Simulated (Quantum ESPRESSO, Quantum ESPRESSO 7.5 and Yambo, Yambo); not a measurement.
# How the form of the self-energy moves the gap of GaN (F-43m)

Wanted: the gap of GaN (F-43m) under several approximations, with cost.

Calculated with Quantum ESPRESSO 7.5 and Yambo 5.3.0; PBE and many-body steps on it, plane waves.

**The experiments to reproduce.**

- Gap 3.23 eV: absorption onset (direct gap at Gamma) of unexcited film, from imaginary part of dielectric function; spectroscopic ellipsometry (steady-state reference of time-resolved measurement); 300 K; film on 3C-SiC/Si(001) (“Femtosecond pump-probe absorption edge spectroscopy of cubic GaN”, 2022, arxiv:2206.02223).

**1. Starting point**

Symmetry: F-43m, No. 216, cubic system. The conventional cell has a = 4.507 Å, b = 4.507 Å, c = 4.507 Å, α = 90.00°, β = 90.00°, γ = 90.00°. Nearest to Ga lie 4 N at 1.95 Å. Nearest to N lie 4 Ga at 1.95 Å. Farther neighbours and most contacts between anions are not listed.

Coordinates:

```cif
data_structure
_symmetry_space_group_name_H-M 'F-43m'
_symmetry_Int_Tables_number 216
_cell_length_a 4.5070
_cell_length_b 4.5070
_cell_length_c 4.5070
_cell_angle_alpha 90.000
_cell_angle_beta 90.000
_cell_angle_gamma 90.000
_cell_volume 91.55
loop_
_atom_site_label
_atom_site_type_symbol
_atom_site_symmetry_multiplicity
_atom_site_Wyckoff_symbol
_atom_site_fract_x
_atom_site_fract_y
_atom_site_fract_z
_atom_site_occupancy
Ga1 Ga 4 a 0.00000 0.00000 0.00000 1
N1 N 4 c 0.25000 0.25000 0.25000 1
```

The cell and positions are those that the Materials Project relaxed with its own functionals (PBE, PBE+U or r2SCAN), kept fixed. This is not the form that GaN usually takes at ambient conditions.

**2. Empty states on the mesh, 6×6×6 mesh, 155 bands**

This step: Quantum ESPRESSO 7.5; DFT, PBE, plane waves, norm-conserving pseudopotentials.

The sums over transitions need many empty states on a uniform mesh; this step solves for them.

Input file pw.in:

```
&control
  calculation = 'nscf'
  prefix = 'x'
  outdir = 'o'
  pseudo_dir = 'pseudo'
/
&system
  ibrav = 0
  nat = 2
  ntyp = 2
  ecutwfc = 72.0
  nbnd = 155
  force_symmorphic = .true.
/
&electrons
  conv_thr = 1e-9
  electron_maxstep = 80
  diago_full_acc = .true.
  diago_thr_init = 5e-6
/
ATOMIC_SPECIES
  Ga 69.723 Ga.upf
  N 14.007 N.upf
CELL_PARAMETERS angstrom
  0.0000000000 2.2535006075 2.2535006075
  2.2535006075 0.0000000000 2.2535006075
  2.2535006075 2.2535006075 0.0000000000
ATOMIC_POSITIONS crystal
  Ga 0.0000000000 0.0000000000 0.0000000000
  N 0.7500000000 0.7500000000 0.7500000000
K_POINTS automatic
  6 6 6 0 0 0
```

Launch:

```
OMP_NUM_THREADS=1 mpirun -n 4 pw.x -nk 4 -in pw.in > pw.out
```

The program printed:

```text
Program PWSCF v.7.5 starts

     This program is part of the open-source Quantum ESPRESSO suite
     for quantum simulation of materials; please cite
         "P. Giannozzi et al., J. Phys.:Condens. Matter 21 395502 (2009);
         "P. Giannozzi et al., J. Phys.:Condens. Matter 29 465901 (2017);
         "P. Giannozzi et al., J. Chem. Phys. 152 154105 (2020);
     in publications or presentations arising from this work. More details at

     Atomic positions and unit cell read from directory:
     o/x.save/

     Message from routine setup:
[...]
k = 0.2357 0.2357-0.2357 (  1609 PWs)   bands (ev):

[...]
116.8085 117.6579 118.7743 120.0137 120.0137 120.8259 123.4296 123.4692
     [... 8 further rows ...]
   183.6337 183.7844 185.2170 185.2170 185.8935 188.3633 190.1436 190.1436
   193.7708 195.2555 196.2810

          k =-0.3536-0.3536 0.3536 (  1568 PWs)   bands (ev):

     [... further k-points ...]

     highest occupied, lowest unoccupied level (ev):    10.5902   12.3489

     XML data file, pseudopotentials, collected wavefunctions

=------------------------------------------------------------------------------=
   JOB DONE.
=------------------------------------------------------------------------------=
```

Run time: 9.8 s. Hardware: 4 MPI ranks of Arm Neoverse V1, shared host; peak memory 0.27 GiB; 39 s of CPU time.

This step gave:

```
gap                                                           : 1.759 eV
k of the valence top                                          : 0, 0, 0
k of the conduction bottom                                    : 0, 0, 0
least direct gap                                              : 1.759 eV
k points computed                                             : 16
lowest point of the top converged band, above the valence top : 180.8681 eV
```

On this mesh the gap is 1.759 eV.

The density comes from a self-consistent run that is not shown.

**3. Conversion and set-up**

This step: Yambo 5.3.0; conversion and set-up on PBE, plane waves, norm-conserving pseudopotentials.

The states are converted to the many-body program's format and the q mesh is built.

Launch:

```
(cd o/x.save; p2y > p2y.log; mv SAVE ../..); yambo > setup.log
```

The program printed:

```text
 Yambo, version 5.3.0

 [02] CORE Variables Setup
 =========================

  [02.01] Unit cells
  ==================

  Cell kind             :  FCC
  Atoms in the cell     :  Ga  N
  number of Ga atoms    :  1
  number of N  atoms    :  1

  List of atomic masses
  Mass of Ga    :  69.72300
  Mass of N     :  14.00700

  List of atomic coordinates    : [cc]
  Ga1       :  0.000000  0.000000  0.000000  order 1
  N1       :  6.387748  6.387748  6.387748  order 2

  Alat factors          :  4.258499  4.258499  4.258499 [a.u.]
  Direct lattice volume :  154.4542 [a.u.]
[...]
Q [ 1]         [rlu]:  0.000000  0.000000  0.000000
 Q [ 2]         [rlu]:  0.28534E-17  0.28534E-17  0.16667
 Q [ 3]         [rlu]:  0.57068E-17  0.57068E-17  0.33333
[...]
Q [ 8]         [rlu]: -0.21514E-16  0.16667     -0.33333
 Q [ 9]         [rlu]:  0.32371E-17  0.16667     -0.16667
 Q [10]         [rlu]: -0.57063E-17  0.33333      0.33333
     [... 4 further rows ...]
 Q [15]         [rlu]:  0.166667  0.333333 -0.333333
 Q [16]         [rlu]:  0.166667 -0.500000 -0.333333

  [03.01] X indexes
  =================

   [03.01.01] Sigma indexes
   ========================

 [06] Game Over & Game summary
```

**4. G0W0, Godby-Needs plasmon pole**

G0W0 replaces the xc potential by the self-energy, built once from these orbitals. Only a window of levels is corrected, while the sums run over the empty bands that the input names.

This step: G0W0 on PBE, plane waves, norm-conserving pseudopotentials.

Input file gw2.in:

```
HF_and_locXC
gw0
dyson
ppa
em1d
rim_cut
RandQpts= 1000000
RandGvec= 1 RL
EXXRLvcs= 72 Ry
VXCRLvcs= 288 Ry
Chimod= "HARTREE"
% BndsRnXp
 1 | 68 |
%
NGsBlkXp= 10.5 Ry
% LongDrXp
 1 | 1 | 1 |
%
% GbndRnge
 1 | 68 |
%
DysSolver= "n"
ExtendOut
PPAPntXp= 27.21138 eV
% QPkrange
 1 | 1 | 8 | 11 |
%
```

Launch:

```
OMP_NUM_THREADS=1 mpirun -n 4 yambo -F gw2.in -J gw2 -C gw2 > gw2.log
```

The program printed:

```text
 Yambo, version 5.3.0

 [02] CORE Variables Setup
 =========================

  [... cell, symmetries and grids as in the set-up ...]

  [02.05] Energies & Occupations
  ==============================

  [X] === General ===
  [X] Electronic Temperature                        :  0.000000  0.000000 [eV K]
  [X] Bosonic    Temperature                        :  0.000000  0.000000 [eV K]
  [X] Finite Temperature mode                       : no
  [X] El. density                                   :  0.78645E+24 [cm-3]
  [X] Fermi Level                                   :  10.59023 [eV]

  [X] === Gaps and Widths ===
  [X] Conduction Band Min                           :  1.758709 [eV]
  [X] Valence Band Max                              :  0.000000 [eV]
  [X] Filled Bands                                  :   9
  [X] Empty Bands                                   :   10  155
  [X] Direct Gap                                    :  1.758709 [eV]
  [X] Direct Gap localized at k                     :  1
  [X] Indirect Gap                                  :  1.758709 [eV]
  [X] Indirect Gap between kpts                     :  1  1
  [X] Last valence band width                       :  3.415581 [eV]
  [X] 1st conduction band width                     :  4.786272 [eV]

 [03] Transferred momenta grid and indexing
 ==========================================

 IBZ Q-points                                      :  16
 BZ  Q-points                                      :  216

 K/Q-points units:
 rlu = crystal or reduced units; cc = cartesian coordinates; iku = interal k-units

 Q [ 1]         [rlu]:  0.000000  0.000000  0.000000
 Q [ 2]         [rlu]:  0.28534E-17  0.28534E-17  0.16667
 Q [ 3]         [rlu]:  0.57068E-17  0.57068E-17  0.33333
 Q [ 4]         [rlu]: -0.21514E-16 -0.21514E-16 -0.50000
 Q [ 5]         [rlu]: -0.28532E-17  0.16667      0.16667
 Q [ 6]         [rlu]: -0.16186E-17  0.16667      0.33333
 Q [ 7]         [rlu]: -0.41609E-17  0.16667      0.50000
 Q [ 8]         [rlu]: -0.21514E-16  0.16667     -0.33333
 Q [ 9]         [rlu]:  0.32371E-17  0.16667     -0.16667
 Q [10]         [rlu]: -0.57063E-17  0.33333      0.33333
     [... 4 further rows ...]
 Q [15]         [rlu]:  0.166667  0.333333 -0.333333
 Q [16]         [rlu]:  0.166667 -0.500000 -0.333333

 [04] Coloumb potential Random Integration (RIM)
 ===============================================

  [04.01] RIM initialization
  ==========================

  * Diagonal components only detected *

  8 x (sBL volume)        :  0.059481 [a.u.]
  sBZ random points       :  1000000
  Points outside the sBZ  :   7996195
  RL volume               :  1.605979 [a.u.]
  Integrated volume       :  1.606744 [a.u.]

  [04.02] RIM integrals
  =====================

  Gamma point sphere radius             :  0.070807 [a.u.]
  Points outside the sphere             :   799659
  [Int_sBZ(q=0) 1/q^2]*(Vol_sBZ)^(-1/3) =:  7.764404
                                 should be <:  7.795600

  Summary of Coulomb integrals for non-metallic bands |Q|[au] RIM/Bare

  Q [1] 0.100000E-4 0.995998 * Q [2] 0.212962 1.064319
  Q [5] 0.245908 1.063520 * Q [9] 0.347766 1.026772
  Q [6] 0.407792 1.019084 * Q [3] 0.425925 1.016617
  Q [10] 0.491815 1.013507 * Q [8] 0.535943 1.011324
  Q [14] 0.549866 1.010344 * Q [7] 0.602348 1.008581
  Q [11] 0.638887 1.007858 * Q [4] 0.638887 1.008039
  Q [12] 0.695532 1.006949 * Q [15] 0.727405 1.006369
  Q [13] 0.737723 1.006174 * Q [16] 0.777628 1.005499

 [WARNING] [Xp] User bands 1-68 break level degeneracy

 [05] Dipoles
 ============

  [05.01] Setup: observables and procedures
  =========================================

 [06] Dynamic Dielectric Matrix (PPA)
 ====================================

 [WR./gw2//ndb.pp]---------------------------------------------------------------
  Brillouin Zone Q/K grids (IBZ/BZ)                :   16  216   16  216
  RL vectors                                       :  2109 [WF]
  Coulomb cutoff potential                         : none
  Electronic Temperature                           :  0.000000 [K]
  Bosonic    Temperature                           :  0.000000 [K]
  PPA    diel. fun.  energies                      : Perdew, Burke & Ernzerhof(X)+Perdew, Burke & Ernzerhof(C)
  wavefunctions                                    : Perdew, Burke & Ernzerhof(X)+Perdew, Burke & Ernzerhof(C)
  Global Gauge                                     : length
  X matrix size                                    :   89
  X band range                                     :    1   68
  X e/h energy range                               : -1.000000 -1.000000 [eV]
  X Time ordering                                  : R
  X Hxc Kernel                                     : HARTREE
  X Drude frequency                                :  0.000000  0.000000
  X poles                                          :  100.0000 [o/o]
  RL vectors in the sum                            :  2109
  [r,Vnl] included                                 : yes
  Field direction                                  :  0.577350E-5  0.577350E-5  0.577350E-5
  BZ energy Double Grid                            : no
  BZ energy DbGd points                            : 0
  BZ Q point size factor                           : -1.000000
  X Optical Averaged directions                    : none

 [07] Local Exchange-Correlation + Non-Local Fock
 ================================================

 [VXC] Plane waves :  12675
 [EXS] Plane waves :  1687

 QP @ state[ 1 ] K range:  1  1
 QP @ state[ 1 ] b range:   8  11

 [xc] Functional : Perdew, Burke & Ernzerhof(X)+Perdew, Burke & Ernzerhof(C)
 [xc] LIBXC used to calculate xc functional
  PP Number of Atomic Species                      :  2
  NLCC RL compoments                               :  12675
  PP Number of Atomic Species                      :  2
  NLCC RL compoments                               :  12675

 [xc] E_xc :  -11.71164 [Ha]
      E_xc :  -23.42327 [Ry]

  Local XC kind (lXC) : Perdew, Burke & Ernzerhof(X)+Perdew, Burke & Ernzerhof(C)
  Non-Local XC kind (nlXC) : Hartree-Fock

  Corrections @ K [1] :  [eV]
 <8|nlXC|8> = -21.19065 -0.29103E-16 <8|lXC|8> = -18.35590 -0.75527E-15
 <9|nlXC|9> = -21.19062  0.98428E-17 <9|lXC|9> = -18.35590  0.70806E-16
 <10|nlXC|10> = -10.05464  0.18812E-17 <10|lXC|10> = -13.89297 -0.18882E-15
 <11|nlXC|11> = -7.218003  0.74507E-18 <11|lXC|11> = -12.13462  0.18882E-15

 [08] Dyson equation: Newton solver
 ==================================

  [08.01] G0W0 (W PPA)
  ====================

  [  GW  ] Bands range     :    1   68
  [GW/PPA] G damping       :  0.100000 [eV]

  QP @ state[ 1 ] K range:  1  1
  QP @ state[ 1 ] b range:   8  11

   Sc/G bands                                       :    1   68
   Sc/G damping                                     :  0.100000 ev
   Sc bands terminator                              : no
   Sx RL components                                 :  1687

   QP @ state[ 1 ] K range                          :  1  1
   QP @ state[ 1 ] b range                          :   8  11
   GF energies kind                                 : Perdew, Burke & Ernzerhof(X)+Perdew, Burke & Ernzerhof(C)
   GF WF`s kind                                     : Perdew, Burke & Ernzerhof(X)+Perdew, Burke & Ernzerhof(C)
   Xs energies kind                                 : Perdew, Burke & Ernzerhof(X)+Perdew, Burke & Ernzerhof(C)
   Xs WF`s kind                                     : Perdew, Burke & Ernzerhof(X)+Perdew, Burke & Ernzerhof(C)

 [11] Game Over & Game summary
```

Numbers from this step:

| Quantity | Value |
| --- | --- |
| G0W0 gap on the points computed | 2.029 eV |
| starting gap on the mesh | 1.759 eV |
| k of the valence top | 0, 0, 0 |
| k of the conduction bottom | 0, 0, 0 |
| least direct G0W0 gap on the computed points | 2.029 eV |
| Z at the valence top | 0.7946 |
| Z at the conduction bottom | 0.8186 |

The gap on the mesh goes from 1.76 eV to 2.03 eV, a correction of +0.27 eV.

(Continued in part 2 of 2.)

[Paths, hosts, dates, memory and timing lines, banners, echoed tables and standing remarks are left out of the program output.]

[Logs are printed without paths, hosts, clocks, repeated set-up lines and the standing remarks that a program may print on its own settings, such as how far it seeks lower states.]

[Runs of the session that timed out or met a known fault of the program may be left out.]

[Hosts, paths, dates, database ids (printed as entryN), source tags and the programs' standing remarks are cut or masked in the printed files.]
